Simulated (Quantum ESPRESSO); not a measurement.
# Grüneisen parameters and expansion of GaP (F-43m), part 3 of 8

Wanted: mode Grüneisen parameters of GaP and a free-energy fit over volumes.

Measurements to reproduce:
- volume expansion coefficient 15.9 1e-6/K, heat capacity C_P per formula unit 44.2 J/mol/K and bulk modulus 88.7 GPa near room temperature (given in “High-Throughput Prediction of Finite-Temperature Properties using the Quasi-Harmonic Approximation”, 2016, arXiv:1603.06924)

Quantum ESPRESSO 7.5; DFT LDA, scalar-relativistic, plane waves, GBRV ultrasoft pseudopotentials.

So far, gap on the k-mesh (eV): step 2 (a first coarse run) 1.49; step 3 (relaxation) 1.43.

## (4) Ground state at this cell

A tight ground state at this cell gives the energy of this member; its pressure is the stress at this cutoff, which can carry an offset from the finite basis.

Input file scf.in:

```
 &control
    calculation='scf',
    prefix='x',
    outdir='./tmp',
    pseudo_dir='./pseudo',
    tprnfor=.true.,
    tstress=.true.,
 /
 &system
    ibrav=0,
    nat=2,
    ntyp=2,
    ecutwfc=34.0,
    ecutrho=204.0,
    occupations='fixed',
    nbnd=14,
 /
 &electrons
    conv_thr=1.0d-12,
    mixing_beta=0.7,
    electron_maxstep=100,
 /
ATOMIC_SPECIES
 Ga     69.7230  Ga.upf
 P      30.9738  P.upf
CELL_PARAMETERS angstrom
     0.000000000    2.696292206    2.696292206
     2.696292206    0.000000000    2.696292206
     2.696292206    2.696292206    0.000000000
ATOMIC_POSITIONS crystal
 Ga     0.000000000   0.000000000   0.000000000
 P      0.250000000   0.250000000   0.250000000
K_POINTS automatic
 8 8 8 0 0 0
```

Run with:

```
> OMP_NUM_THREADS=1 mpirun -n 4 pw.x -nk 4 -in scf.in > scf.out
```

The program printed:

```text
[banner, memory and clock lines left out]
Program PWSCF v.7.5

     Message from routine setup:
     using ibrav=0 with symmetry is DISCOURAGED, use correct ibrav instead

     G-vector sticks info

     bravais-lattice index     =            0
     lattice parameter (alat)  =       7.2058  a.u.
     unit-cell volume          =     264.5620 (a.u.)^3
     number of atoms/cell      =            2
     number of atomic types    =            2
     number of electrons       =        24.00
     number of Kohn-Sham states=           14
     kinetic-energy cutoff     =      34.0000  Ry
     charge density cutoff     =     204.0000  Ry
     scf convergence threshold =      1.0E-12
     mixing beta               =       0.7000
     number of iterations used =            8  plain     mixing
     Exchange-correlation=  SLA  PZ   NOGX NOGC
                           (   1   1   0   0   0   0   0)

     celldm(1)=   7.205777  celldm(2)=   0.000000  celldm(3)=   0.000000
     celldm(4)=   0.000000  celldm(5)=   0.000000  celldm(6)=   0.000000

     crystal axes: (cart. coord. in units of alat)
               a(1) = (   0.000000   0.707107   0.707107 )
               a(2) = (   0.707107   0.000000   0.707107 )
               a(3) = (   0.707107   0.707107   0.000000 )

     reciprocal axes: (cart. coord. in units 2 pi/alat)
               b(1) = ( -0.707107  0.707107  0.707107 )
               b(2) = (  0.707107 -0.707107  0.707107 )
               b(3) = (  0.707107  0.707107 -0.707107 )

     PseudoPot. # 1 for Ga read from file:
     ./pseudo/Ga.upf
     Pseudo is Ultrasoft + core correction, Zval = 19.0
     Using radial grid of  871 points,  6 beta functions with:
                l(1) =   0
                l(2) =   0
                l(3) =   1
                l(4) =   1
                l(5) =   2
                l(6) =   2
     Q(r) pseudized with  8 coefficients,  rinner =    1.250   1.250   1.250
                                                       1.250   1.250

     PseudoPot. # 2 for P  read from file:
     ./pseudo/P.upf
     Pseudo is Ultrasoft + core correction, Zval =  5.0
     Using radial grid of  903 points,  6 beta functions with:
                l(1) =   0
                l(2) =   0
                l(3) =   1
                l(4) =   1
                l(5) =   2
                l(6) =   2
     Q(r) pseudized with  8 coefficients,  rinner =    1.300   1.300   1.300
                                                       1.300   1.300

     atomic species   valence    mass     pseudopotential
     Ga               19.00    69.72300     Ga( 1.00)
     P                 5.00    30.97380     P ( 1.00)

     24 Sym. Ops. (no inversion) found

   Cartesian axes

     site n.     atom                  positions (alat units)
         1        Ga     tau(   1) = (   0.0000000   0.0000000   0.0000000  )
         2        P      tau(   2) = (   0.3535534   0.3535534   0.3535534  )

     number of k points=    29
                       cart. coord. in units 2pi/alat
        k(    1) = (   0.0000000   0.0000000   0.0000000), wk =   0.0039062
        k(    2) = (   0.0883883   0.0883883  -0.0883883), wk =   0.0312500
        k(    3) = (   0.1767767   0.1767767  -0.1767767), wk =   0.0312500
        k(    4) = (   0.2651650   0.2651650  -0.2651650), wk =   0.0312500
        k(    5) = (  -0.3535534  -0.3535534   0.3535534), wk =   0.0156250
        k(    6) = (   0.1767767   0.0000000   0.0000000), wk =   0.0234375
        k(    7) = (   0.2651650   0.0883883  -0.0883883), wk =   0.0937500
        k(    8) = (   0.3535534   0.1767767  -0.1767767), wk =   0.0937500
        k(    9) = (  -0.2651650  -0.4419417   0.4419417), wk =   0.0937500
        k(   10) = (  -0.1767767  -0.3535534   0.3535534), wk =   0.0937500
        k(   11) = (  -0.0883883  -0.2651650   0.2651650), wk =   0.0937500
        k(   12) = (   0.0000000  -0.1767767   0.1767767), wk =   0.0468750
        k(   13) = (   0.3535534   0.0000000   0.0000000), wk =   0.0234375
        k(   14) = (   0.4419417   0.0883883  -0.0883883), wk =   0.0937500
        k(   15) = (  -0.1767767  -0.5303301   0.5303301), wk =   0.0937500
        k(   16) = (  -0.0883883  -0.4419417   0.4419417), wk =   0.0937500
[...]
k(   22) = (   0.3535534   0.1767767   0.0000000), wk =   0.0937500
        k(   23) = (  -0.2651650  -0.4419417   0.6187184), wk =   0.1875000
        k(   24) = (  -0.1767767  -0.3535534   0.5303301), wk =   0.0937500
        k(   25) = (  -0.1767767  -0.5303301   0.7071068), wk =   0.0937500
        k(   26) = (  -0.0883883  -0.4419417   0.6187184), wk =   0.1875000
        k(   27) = (   0.0000000  -0.3535534   0.5303301), wk =   0.0937500
        k(   28) = (  -0.7071068   0.1767767  -0.0000000), wk =   0.0468750
        k(   29) = (  -0.7071068   0.3535534   0.0000000), wk =   0.0234375

     Dense  grid:    13107 G-vectors     FFT dimensions: (  36,  36,  36)

     Smooth grid:     7119 G-vectors     FFT dimensions: (  27,  27,  27)

     Check: negative core charge=   -0.000001

     Initial potential from superposition of free atoms

     starting charge      22.9999, renormalised to      24.0000
     Starting wfcs are   16 randomized atomic wfcs

     per-process dynamical memory:    25.5 Mb

     Self-consistent Calculation

     iteration #  1     ecut=    34.00 Ry     beta= 0.70
     Davidson diagonalization with overlap
     ethr =  1.00E-02,  avg # of iterations =  3.2

     total energy              =    -425.86080803 Ry
     estimated scf accuracy    <       7.12663865 Ry

     iteration #  2     ecut=    34.00 Ry     beta= 0.70
     Davidson diagonalization with overlap
     ethr =  1.00E-02,  avg # of iterations =  3.1

     total energy              =    -429.83732449 Ry
     estimated scf accuracy    <       7.20268265 Ry

     iteration #  3     ecut=    34.00 Ry     beta= 0.70
     Davidson diagonalization with overlap
     ethr =  1.00E-02,  avg # of iterations =  2.3

     total energy              =    -430.60964612 Ry
     estimated scf accuracy    <       0.49656685 Ry

     iteration #  4     ecut=    34.00 Ry     beta= 0.70
     Davidson diagonalization with overlap
     ethr =  2.07E-03,  avg # of iterations =  1.7

     total energy              =    -430.56640028 Ry
     estimated scf accuracy    <       0.13842091 Ry

     iteration #  5     ecut=    34.00 Ry     beta= 0.70
     Davidson diagonalization with overlap
     ethr =  5.77E-04,  avg # of iterations =  2.0

     total energy              =    -430.59082147 Ry
     estimated scf accuracy    <       0.00297342 Ry

     iteration #  6     ecut=    34.00 Ry     beta= 0.70
[...]
estimated scf accuracy    <       0.00000013 Ry

     iteration # 12     ecut=    34.00 Ry     beta= 0.70
     Davidson diagonalization with overlap
     ethr =  5.26E-10,  avg # of iterations =  1.8

     total energy              =    -430.59233865 Ry
     estimated scf accuracy    <       0.00000003 Ry

     iteration # 13     ecut=    34.00 Ry     beta= 0.70
     Davidson diagonalization with overlap
     ethr =  1.22E-10,  avg # of iterations =  2.8

     total energy              =    -430.59233866 Ry
     estimated scf accuracy    <          1.6E-10 Ry

     iteration # 14     ecut=    34.00 Ry     beta= 0.70
     Davidson diagonalization with overlap
     ethr =  6.63E-13,  avg # of iterations =  9.0

     total energy              =    -430.59233866 Ry
     estimated scf accuracy    <          1.6E-09 Ry

     iteration # 15     ecut=    34.00 Ry     beta= 0.70
     Davidson diagonalization with overlap
     ethr =  6.63E-13,  avg # of iterations =  3.0

     total energy              =    -430.59233866 Ry
     estimated scf accuracy    <          4.5E-12 Ry

     iteration # 16     ecut=    34.00 Ry     beta= 0.70
     Davidson diagonalization with overlap
     ethr =  1.00E-13,  avg # of iterations =  1.9

     total energy              =    -430.59233866 Ry
     estimated scf accuracy    <          8.0E-12 Ry

     iteration # 17     ecut=    34.00 Ry     beta= 0.70
     Davidson diagonalization with overlap
     ethr =  1.00E-13,  avg # of iterations =  2.0

     total energy              =    -430.59233866 Ry
     estimated scf accuracy    <          2.1E-12 Ry

     iteration # 18     ecut=    34.00 Ry     beta= 0.70
     Davidson diagonalization with overlap
     ethr =  1.00E-13,  avg # of iterations =  1.0

     End of self-consistent calculation

          k = 0.0000 0.0000 0.0000 (   893 PWs)   bands (ev):

   -85.8100 -85.8100 -85.8100  -6.7480  -6.7480  -6.7480  -6.6371  -6.6371
    -4.8591   7.9129   7.9129   7.9129   9.7790  11.6913

          k = 0.0884 0.0884-0.0884 (   905 PWs)   bands (ev):

   -85.8101 -85.8101 -85.8101  -6.7637  -6.7428  -6.7428  -6.6372  -6.6372
    -4.6468   6.2300   7.6667   7.6667  10.3599  12.0584

          k = 0.1768 0.1768-0.1768 (   896 PWs)   bands (ev):

   -85.8102 -85.8101 -85.8101  -6.7976  -6.7316  -6.7316  -6.6359  -6.6359
    -4.0442   3.9036   7.2099   7.2099  10.0073  12.5775

          k = 0.2652 0.2652-0.2652 (   884 PWs)   bands (ev):

   -85.8103 -85.8101 -85.8101  -6.8276  -6.7231  -6.7231  -6.6317  -6.6317
    -3.1944   1.9293   6.8602   6.8602   9.6387  12.6094

          k =-0.3536-0.3536 0.3536 (   886 PWs)   bands (ev):

   -85.8104 -85.8102 -85.8102  -6.8392  -6.7205  -6.7205  -6.6290  -6.6290
    -2.6601   1.0092   6.7350   6.7350   9.5072  12.5306

          k = 0.1768 0.0000 0.0000 (   889 PWs)   bands (ev):

   -85.8101 -85.8100 -85.8100  -6.7734  -6.7378  -6.7378  -6.6419  -6.6336
    -4.5765   6.3354   7.2193   7.2193  10.8481  11.3564

          k = 0.2652 0.0884-0.0884 (   888 PWs)   bands (ev):

   -85.8102 -85.8101 -85.8101  -6.7999  -6.7284  -6.7261  -6.6456  -6.6303
    -4.1035   4.5391   6.7078   6.7419  10.7760  11.7790

          k = 0.3536 0.1768-0.1768 (   892 PWs)   bands (ev):

   -85.8103 -85.8102 -85.8101  -6.8259  -6.7211  -6.7164  -6.6437  -6.6272
    -3.3182   2.5499   6.1406   6.4072  10.5804  12.2538

          k =-0.2652-0.4419 0.4419 (   886 PWs)   bands (ev):

   -85.8103 -85.8102 -85.8102  -6.8400  -6.7180  -6.7131  -6.6369  -6.6276
    -2.5801   1.2207   5.6890   6.4038  10.4371  12.2786

          k =-0.1768-0.3536 0.3536 (   880 PWs)   bands (ev):

   -85.8103 -85.8102 -85.8101  -6.8357  -6.7185  -6.7158  -6.6337  -6.6322
    -2.7742   1.5402   5.5251   6.6879  10.5183  12.4646

          k =-0.0884-0.2652 0.2652 (   886 PWs)   bands (ev):

   -85.8102 -85.8101 -85.8101  -6.8144  -6.7247  -6.7230  -6.6400  -6.6322
    -3.6058   3.1805   5.7274   7.1704  10.7986  12.7507

          k = 0.0000-0.1768 0.1768 (   903 PWs)   bands (ev):

   -85.8102 -85.8101 -85.8101  -6.7855  -6.7367  -6.7323  -6.6405  -6.6342
    -4.3041   5.0641   6.4695   7.6284  10.9435  12.1172

          k = 0.3536 0.0000 0.0000 (   881 PWs)   bands (ev):

   -85.8102 -85.8101 -85.8101  -6.8226  -6.7126  -6.7126  -6.6560  -6.6250
    -3.7719   4.1569   6.1326   6.1326   9.9202  11.5496

          k = 0.4419 0.0884-0.0884 (   880 PWs)   bands (ev):

   -85.8103 -85.8101 -85.8101  -6.8425  -6.7037  -6.7006  -6.6601  -6.6215
    -3.1033   2.8190   5.3687   5.7860  10.0713  11.4595

          k =-0.1768-0.5303 0.5303 (   888 PWs)   bands (ev):

   -85.8103 -85.8102 -85.8102  -6.8503  -6.7051  -6.6959  -6.6545  -6.6231
    -2.3273   1.5708   4.4993   5.7711  10.2178  12.8005

          k =-0.0884-0.4419 0.4419 (   880 PWs)   bands (ev):

   -85.8103 -85.8102 -85.8101  -6.8456  -6.7105  -6.6992  -6.6443  -6.6313
    -2.1828   1.3859   4.0398   6.0883  10.5055  13.5461

          k = 0.0000-0.3536 0.3536 (   883 PWs)   bands (ev):

[...]
k = 0.5303-0.0000 0.0000 (   882 PWs)   bands (ev):

[...]
k =-0.0884-0.6187 0.6187 (   889 PWs)   bands (ev):

[...]
k = 0.0000-0.5303 0.5303 (   890 PWs)   bands (ev):

[...]
k =-0.7071 0.0000 0.0000 (   894 PWs)   bands (ev):

[...]
k = 0.3536 0.1768 0.0000 (   885 PWs)   bands (ev):

   -85.8102 -85.8101 -85.8101  -6.8224  -6.7184  -6.7139  -6.6498  -6.6271
[...]
k =-0.2652-0.4419 0.6187 (   886 PWs)   bands (ev):

   -85.8103 -85.8102 -85.8102  -6.8389  -6.7145  -6.7037  -6.6475  -6.6273
[...]
k =-0.1768-0.3536 0.5303 (   882 PWs)   bands (ev):

   -85.8103 -85.8102 -85.8102  -6.8450  -6.7140  -6.7001  -6.6435  -6.6292
[...]
k =-0.1768-0.5303 0.7071 (   880 PWs)   bands (ev):

   -85.8103 -85.8102 -85.8101  -6.8548  -6.6991  -6.6893  -6.6623  -6.6206
    -2.4166   1.9120   4.6759   5.2780  10.6039  11.2678

          k =-0.0884-0.4419 0.6187 (   889 PWs)   bands (ev):

   -85.8103 -85.8102 -85.8102  -6.8551  -6.7039  -6.6855  -6.6562  -6.6254
    -1.8353   1.2582   3.9871   5.0819  11.0180  12.7430

          k = 0.0000-0.3536 0.5303 (   891 PWs)   bands (ev):

   -85.8103 -85.8103 -85.8102  -6.8484  -6.7102  -6.6905  -6.6496  -6.6299
    -2.0378   1.4773   3.8255   5.4578  11.4438  13.3560

          k =-0.7071 0.1768-0.0000 (   884 PWs)   bands (ev):

   -85.8102 -85.8102 -85.8102  -6.8670  -6.6895  -6.6810  -6.6658  -6.6188
    -1.6415   1.0043   4.5757   4.6417  10.5149  10.7339

          k =-0.7071 0.3536 0.0000 (   892 PWs)   bands (ev):

   -85.8103 -85.8103 -85.8103  -6.8553  -6.7056  -6.6816  -6.6550  -6.6276
    -1.5864   1.1207   4.1392   4.2820  12.5109  12.8083

     highest occupied, lowest unoccupied level (ev):     7.9129    9.3462

!    total energy              =    -430.59233866 Ry
     estimated scf accuracy    <          1.1E-13 Ry

     The total energy is the sum of the following terms:
     one-electron contribution =    -393.26049466 Ry
     hartree contribution      =     205.01343299 Ry
     xc contribution           =     -53.72615586 Ry
     ewald contribution        =    -188.61912112 Ry

     convergence has been achieved in  18 iterations

     Forces acting on atoms (cartesian axes, Ry/au):

     atom    1 type  1   force =     0.00000000   -0.00000000    0.00000000
     atom    2 type  2   force =    -0.00000000    0.00000000    0.00000000

     Total force =     0.000000     Total SCF correction =     0.000000

     Computing stress (Cartesian axis) and pressure

          total   stress  (Ry/bohr**3)                   (kbar)     P=       -0.53
  -0.00000358  -0.00000000  -0.00000000           -0.53       -0.00       -0.00
  -0.00000000  -0.00000358  -0.00000000           -0.00       -0.53       -0.00
  -0.00000000  -0.00000000  -0.00000358           -0.00       -0.00       -0.53

     XML data file, charge density, pseudopotentials, collected wavefunctions
```

Run time: 5.2 s. Hardware: 4 MPI ranks of Intel Xeon Platinum 8375C at 2.90GHz (Ice Lake), shared host; 20 s of CPU time.

On a basis chosen for the relaxed cell the pressure is -0.053 GPa, small enough for phonons.

[end of part 3 of 8]

[Logs are printed without paths, hosts, clocks, repeated set-up lines and the standing remarks that a program may print on its own settings, such as how far it seeks lower states.]

[Hosts, paths, dates, database ids (printed as entryN), source tags and the programs' standing remarks are cut or masked in the printed files.]

[A step with changed settings may run another functional than the one named; its input shows which.]

[Of the runs on displaced cells, only some may be shown.]
